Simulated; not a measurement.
**K3LuV2O8: does it carry moments?**

Several magnetic starts are tried on K3LuV2O8.

Calculated with an electronic-structure code; PBE with U = 2.88 eV on V d; plane waves, collinear spin, no spin–orbit coupling.

## 1. Starting point

The structure is trigonal, space group P-3m1 (No. 164). The conventional cell has a = 5.855 Å, b = 5.855 Å, c = 7.578 Å, α = 90.00°, β = 90.00°, γ = 120.00°. K has 6 O at 3.06 Å nearest. Nearest to K lie 7 O at 2.50 to 2.94 Å. Lu has 6 O at 2.19 Å nearest. Nearest to V lie 4 O at 1.65 to 1.71 Å. O has 1 V at 1.65 Å and 1 K at 2.50 Å nearest. Nearest to O lie 1 V at 1.71 Å and 1 Lu at 2.19 Å and 3 K at 2.94 to 3.06 Å. Farther neighbours and most contacts between anions are not listed.

## 2. Which atoms carry moments

One run in the crystal's own cell, under PBE with U = 2.88 eV on V d, shows which elements keep a moment. Transition or f elements with 0.3 μB or more enter the spin model; moments induced on other atoms do not.

input.yaml

```yaml
crystal:
  lattice:
    - [5.855, 0.0, 0.0]
    - [-2.9275, 5.070578739, 0.0]
    - [0.0, 0.0, 7.578]
  atoms:
    - { symbol: K, position: [0.0, 0.0, 0.0] }
    - { symbol: K, position: [0.666666667, 0.333333333, 0.7058] }
    - { symbol: K, position: [0.333333333, 0.666666667, 0.2942] }
    - { symbol: Lu, position: [0.0, 0.0, 0.5] }
    - { symbol: V, position: [0.666666667, 0.333333333, 0.2541], spin: 2.0 }
    - { symbol: V, position: [0.333333333, 0.666666667, 0.7459], spin: 2.0 }
    - { symbol: O, position: [0.666666667, 0.333333333, 0.036] }
    - { symbol: O, position: [0.333333333, 0.666666667, 0.964] }
    - { symbol: O, position: [0.3485, 0.17425, 0.3298] }
    - { symbol: O, position: [0.82575, 0.17425, 0.3298] }
    - { symbol: O, position: [0.82575, 0.6515, 0.3298] }
    - { symbol: O, position: [0.17425, 0.3485, 0.6702] }
    - { symbol: O, position: [0.17425, 0.82575, 0.6702] }
    - { symbol: O, position: [0.6515, 0.82575, 0.6702] }
magnetization:
  spin_polarized: true
kpoints:
  mp_grid: { grid: [5, 5, 4] }
hamiltonian:
  xc: pbe
  hubbard: { sites: [{ species: V, l: d, u_eff: 2.88 }] }
scf:
  occupations: { method: fermi_dirac, width: 0.05 }
output:
  eigenvalues: true
```

Command:

```
$ dft run input.yaml --threads 8 --pin off --max-ram 30720MiB --backend cuda --events-out ev --progress --plain --runs-dir out --max-vram 78GiB
```

Numbers of over 12 decimals in the logs are rounded to 6 here.

The log of the run:

```text
K: projections on atomic orbitals take those of the free atom [Ne] 3s2 3p6 4s1, of charge +0.00 (hamiltonian.pseudopotentials.projection_atoms); the dataset's partial waves leave at most 2.3e-7 of an orbital's norm unspanned inside its sphere
Lu: projections on atomic orbitals take those of the free atom [Kr 4d10] 4f14 5s2 5p6 5d1 6s2, of charge +0.00 (hamiltonian.pseudopotentials.projection_atoms); the dataset's partial waves leave at most 5.1e-5 of an orbital's norm unspanned inside its sphere
V: projections on atomic orbitals take those of the free atom [Ne] 3s2 3p6 3d3 4s2, of charge +0.00 (hamiltonian.pseudopotentials.projection_atoms); the dataset's partial waves leave at most 5.8e-7 of an orbital's norm unspanned inside its sphere
O: projections on atomic orbitals take those of the free atom [He] 2s2 2p4, of charge +0.00 (hamiltonian.pseudopotentials.projection_atoms); the dataset's partial waves leave at most 1.9e-8 of an orbital's norm unspanned inside its sphere
Engine: dft, aarch64-unknown-linux-gnu
Pseudopotentials: kind: paw
Pseudopotential: K, paw, valence charge 9, recommended cutoff 420 eV (normal), K.paw
Pseudopotential: Lu, paw, valence charge 25, recommended cutoff 420 eV (normal), Lu.paw
Pseudopotential: V, paw, valence charge 13, recommended cutoff 420 eV (normal), V.paw
Pseudopotential: O, paw, valence charge 6, recommended cutoff 420 eV (normal), O.paw
Functional definition: PBE
  parameter kappa = 0.804
  parameter beta = 0.066725
  exchange = pbe_x(kappa = kappa, mu = beta*pi^2/3)
  correlation = pbe_c(beta = beta)
device memory: the entry about to start is reckoned to put 14.4 GiB on a device that reports 150.8 GiB free (of which the cap on the GPU budget leaves the run 78.0 GiB)
GPU FFT provider: cuFFT
GPU libraries: cuBLAS 13.8.1, cuFFT 12.4.0, cuSOLVER 12.3.2
GPU matrix products: emulated (plane waves: as basis.precision tells), large ones in fixed point in workspaces of 1.00 GiB
Crystal: 14 atoms, lattice volume = 224.977 Å³
Basis set: ecut = 420 eV, 4393 PW (Γ)
Bands: 79, of which v1, the nominal top of the filled ones, is band 63 counted from 1 (62 counted from 0)
Symmetry: 12 space group operations
Space group: P-3m1 (ITA 164), of the structure as read, at distance tolerance 6.1e-5 Å
Magnetic group: BNS 164.85 (UNI 1315), of the structure as read, at distance tolerance 6.1e-5 Å
k-points: 17 of 100
Non-local potential: K, projectors of the file, l = 0: 3, l = 1: 2, l = 2: 2
Non-local potential: Lu, projectors of the file, l = 0: 3, l = 1: 2, l = 2: 2, l = 3: 3
Non-local potential: V, projectors of the file, l = 0: 3, l = 1: 2, l = 2: 3, l = 3: 1
Non-local potential: O, projectors of the file, l = 0: 2, l = 1: 2, l = 2: 1
[...]
SCF iter  19: F=-29719.901978 eV  HF=-29719.901978 eV  |F-HF|=2.18e-11  |Δ(HF+E_count)|=  6.77e-10  Δρ=3.44e-7 (↑3.05e-7 ↓3.44e-7)  dr2=1.62e-10  dr2_m=1.53e-10  M=0.000 μB ∫|m|=0.000 μB  β_m=0.78  ethr=5.12e-12  ⟨swp⟩=2.0  Hψ=9195  notcnv=0
SCF iter  20: F=-29719.901978 eV  HF=-29719.901978 eV  |F-HF|=6.55e-11  |Δ(HF+E_count)|=  6.33e-10  Δρ=9.35e-8 (↑9.04e-8 ↓9.35e-8)  dr2=2.94e-11  dr2_m=1.12e-11  M=0.000 μB ∫|m|=0.000 μB  ethr=1.00e-12  ⟨swp⟩=2.0  Hψ=9371  notcnv=0
SCF 1 converged in 20 iterations: F = -29719.901978 eV  dr2 = 2.94e-11
[...]
WARN: the starting moments were not kept: the SCF closed with an absolute magnetisation of 6.0e-6 μB, where they sum to 4 μB in size (2 sites). That is at most 0.1 of that sum. Measured as dr2_m measures the in/out step, that magnetisation stands 3.6e-12 eV from none, at or under the dr2_threshold of 1.0e-7 eV: it is no larger than a step whose dr2_m would equal this threshold. The system may hold no moment; this SCF [...]
SCF converged after 20 iterations
Magnetization: 0.0000 μB (63.0000 up, 63.0000 down)
Absolute magnetization: 0.0000 μB (∫|ρ↑−ρ↓|, with the PAW one-centre terms)
Spin contamination: 0.0000 ħ² per cell (⟨S²⟩ above its minimum at these occupations)
Per-site moments (μB) at R_I (Å): [(-1.4677170663324254e-8, 1.262597), (-1.4899951013698904e-8, 1.032180), (-1.4899950756973794e-8, 1.032180), (-2.122441052029369e-8, 0.902438), (-9.815390485024894e-8, 0.681764), (-9.815390481882073e-8, 0.681764), (-1.7816777088626823e-7, 0.681764), (-1.7816777093885044e-7, 0.681764), (4.37444712946618e-7, 0.706301), (4.3744471302586857e-7, 0.706301), (4.374447131260231e-7, 0.706301), (4.3744471311294986e-7, 0.706301), (4.374447130642968e-7, 0.706301), (4.3744471299126336e-7, 0.706301)]
Free energy (F): -29719.901978 eV
Harris-Foulkes:  -29719.901978 eV  (|F-HF|=6.55e-11)
Internal energy: -29719.901978 eV  (E = F + TS)
E sigma→0 (E₀):  -29719.901978 eV
Fermi energy:    6.941097 eV
--- Per-component energies (eV) ---
  E_band       = -1051.519625
  E_kinetic    = 3264.516096
  E_local      = -17263.619570  (includes V_loc(G=0)·N_el)
  E_nonlocal   = 895.386819
  E_hartree    = 7148.572202
  E_xc         = -1480.350063
  E_vxc        = -1843.556631  (∫ρ·V_xc dr)
  E_hubbard    = 6.372796  (on-site DFT+U / exact-exchange correction)
  E_vhub       = 3.144220  (the Hubbard potential's part of the band-sum identity)
  E_paw        = -13203.355811  (= ΣΔE_a)
  E_vpaw       = -404.555553  (= ΣTr[D̂ρ^β])
  E_aug_tail   = 0.020047  (compensation charges beyond the density's cutoff)
  E_ewald      = -9087.444495
  E_smearing   = -0.000000  (= −TS)
  E_closure    = 0.000000  (closes the sum)
  Σ components = -29719.901978   (vs F -29719.901978, Δ=0.00e0)
--- Band table (eV; the first three rows and the last of 34) ---
  k-point 0 ↑: bands = [... 59 lower, 4.8417, 4.8650, 4.9901, 4.9901, 8.7051, 8.7051, 9.3606, 9.3606, ... 12 higher]
  k-point 1 ↑: bands = [... 59 lower, 4.7411, 4.8644, 5.0221, 5.0221, 8.7590, 8.7590, 9.3435, 9.3435, ... 12 higher]
  k-point 2 ↑: bands = [... 59 lower, 4.7171, 4.8637, 5.0349, 5.0349, 8.8171, 8.8171, 9.3216, 9.3216, ... 12 higher]
  k-point 16 ↓: bands = [... 59 lower, 4.6021, 4.8423, 4.8586, 4.8616, 9.1232, 9.1933, 9.3393, 9.3656, ... 12 higher]
Occupation matrices written to <dir>
```

Wall time 3.3 s (1 × NVIDIA GB200 with 8 threads of Arm Neoverse V2, shared host); peak memory 1.2 GiB.

No atom keeps a moment above 0.05 μB.

The run ends non-magnetic; no element reaches 0.3 μB.

## 3. Parallel+ start

The parallel start is run again with a narrower occupation width, which is kinder to small moments.

input.yaml, as its differences from that of step 2:

```diff
@@ -28,3 +28,3 @@
 scf:
-  occupations: { method: fermi_dirac, width: 0.05 }
+  occupations: { method: fermi_dirac, width: 0.04 }
 output:
```

The log of the run:

```text
[...]
GPU FFT provider: cuFFT
GPU libraries: cuBLAS 13.8.1, cuFFT 12.4.0, cuSOLVER 12.3.2
[...]
Crystal: 14 atoms, lattice volume = 224.977 Å³
Basis set: ecut = 420 eV, 4393 PW (Γ)
Bands: 79, of which v1, the nominal top of the filled ones, is band 63 counted from 1 (62 counted from 0)
[... 1 set-up line left out ...]
[...]
k-points: 17 of 100
[...]
Starting moments: Σ|m| = 4 μB on 2 of 14 sites
[...]
GPU buffer pool allocated for 86400 grid points (all kernels)
[...]
SCF iter   1: F=—  HF=-29723.193399 eV  |F-HF|=—  |Δ(HF+E_count)|=         —  Δρ=5.78e-2 (↑5.78e-2 ↓4.44e-2)  dr2=1.76e1  dr2_m=2.68e0  M=0.000 μB ∫|m|=2.505 μB  β_m=0.30  ethr=3.10e-3  ⟨swp⟩=7.3  Hψ=12088  notcnv=0  defer=17
[...]
SCF iter  19: F=-29719.901978 eV  HF=-29719.901978 eV  |F-HF|=2.62e-10  |Δ(HF+E_count)|=   2.46e-9  Δρ=3.71e-7 (↑1.92e-7 ↓3.71e-7)  dr2=1.84e-10  dr2_m=1.20e-10  M=0.000 μB ∫|m|=0.000 μB  ethr=1.21e-11  ⟨swp⟩=2.0  Hψ=8810  notcnv=0
SCF 1 converged in 19 iterations: F = -29719.901978 eV  dr2 = 1.84e-10
[...]
SCF converged after 19 iterations
Magnetization: 0.0000 μB (63.0000 up, 63.0000 down)
Absolute magnetization: 0.0000 μB (∫|ρ↑−ρ↓|, with the PAW one-centre terms)
[...]
Per-site moments (μB) at R_I (Å): [(-2.3148338563258757e-8, 1.262597), (-2.9014249996140846e-8, 1.032180), (-2.9014250076376608e-8, 1.032180), (-8.932905083475926e-8, 0.902438), (9.53996613268389e-7, 0.681764), (9.539966132498902e-7, 0.681764), (-2.1894448151738643e-6, 0.681764), (-2.189444815260327e-6, 0.681764), (7.882706240241032e-7, 0.706301), (7.882706238383016e-7, 0.706301), (7.882706241757454e-7, 0.706301), (7.882706241757515e-7, 0.706301), (7.882706238010905e-7, 0.706301), (7.882706240146e-7, 0.706301)]
Free energy (F): -29719.901978 eV
[...]
Internal energy: -29719.901978 eV  (E = F + TS)
E sigma→0 (E₀):  -29719.901978 eV
Fermi energy:    6.931829 eV
[...]
--- Band table (eV; the first three rows and the last of 34) ---
  k-point 0 ↑: bands = [... 59 lower, 4.8417, 4.8650, 4.9901, 4.9901, 8.7051, 8.7051, 9.3606, 9.3606, ... 12 higher]
  k-point 1 ↑: bands = [... 59 lower, 4.7411, 4.8644, 5.0221, 5.0221, 8.7590, 8.7590, 9.3435, 9.3435, ... 12 higher]
  k-point 2 ↑: bands = [... 59 lower, 4.7171, 4.8637, 5.0349, 5.0349, 8.8171, 8.8171, 9.3216, 9.3216, ... 12 higher]
  k-point 16 ↓: bands = [... 59 lower, 4.6021, 4.8423, 4.8586, 4.8615, 9.1232, 9.1933, 9.3393, 9.3656, ... 12 higher]
Occupation matrices written to <dir>
```

Elapsed: 3.3 s, on 1 × NVIDIA GB200 with 8 threads; peak memory 1.3 GiB; 13 s of CPU time.

No atom keeps a moment above 0.05 μB.

The run ends non-magnetic.

## 4. Compensated +− start

Some crystals lose a parallel moment but keep an opposed one, so this pattern is tried.

input.yaml, as its differences from that of step 3:

```diff
@@ -11,3 +11,3 @@
     - { symbol: V, position: [0.666666667, 0.333333333, 0.2541], spin: 2.0 }
-    - { symbol: V, position: [0.333333333, 0.666666667, 0.7459], spin: 2.0 }
+    - { symbol: V, position: [0.333333333, 0.666666667, 0.7459], spin: -2.0 }
     - { symbol: O, position: [0.666666667, 0.333333333, 0.036] }
```

The log of the run:

```text
[...]
GPU FFT provider: cuFFT
GPU libraries: cuBLAS 13.8.1, cuFFT 12.4.0, cuSOLVER 12.3.2
[...]
Crystal: 14 atoms, lattice volume = 224.977 Å³
Basis set: ecut = 420 eV, 4393 PW (Γ)
Bands: 79, of which v1, the nominal top of the filled ones, is band 63 counted from 1 (62 counted from 0)
Symmetry: 6 space group operations
[...]
k-point 0 ↑: bands = [... 59 lower, 4.8417, 4.8650, 4.9901, 4.9901, 8.7051, 8.7051, 9.3606, 9.3606, ... 12 higher]
  k-point 1 ↑: bands = [... 59 lower, 4.7411, 4.8644, 5.0221, 5.0221, 8.7590, 8.7590, 9.3435, 9.3435, ... 12 higher]
  k-point 2 ↑: bands = [... 59 lower, 4.7171, 4.8637, 5.0349, 5.0349, 8.8171, 8.8171, 9.3216, 9.3216, ... 12 higher]
  k-point 16 ↓: bands = [... 59 lower, 4.6021, 4.8423, 4.8586, 4.8616, 9.1232, 9.1933, 9.3393, 9.3656, ... 12 higher]
Occupation matrices written to <dir>
[key lines of the parts left out:]
SCF converged after 20 iterations
Magnetization: 0.0000 μB (63.0000 up, 63.0000 down)
Free energy (F): -29719.901978 eV
Fermi energy:    6.931830 eV
```

Wall time 6 s (1 × NVIDIA GB200 with 8 threads); peak memory 1.4 GiB.

No atom keeps a moment above 0.05 μB.

The run ends non-magnetic.

## 5. Summary of results

```json
{
  "start “parallel ++”": "non-magnetic",
  "start “compensated +−”": "non-magnetic"
}
```

In words: K3LuV2O8 keeps no moment at this level from any start that finished.

[Logs and program files are shortened in this print: banners, set-up blocks, solver, clock and traceback lines can be left out without a mark of their own.]

[Logs are printed without paths, hosts, clocks, repeated set-up lines and the standing remarks that a program may print on its own settings, such as how far it seeks lower states.]

[Hosts, paths, dates, database ids (printed as entryN), source tags and the programs' standing remarks are cut or masked in the printed files.]

[Where a cell is said to come from a database of computed structures, the database is the Materials Project.]
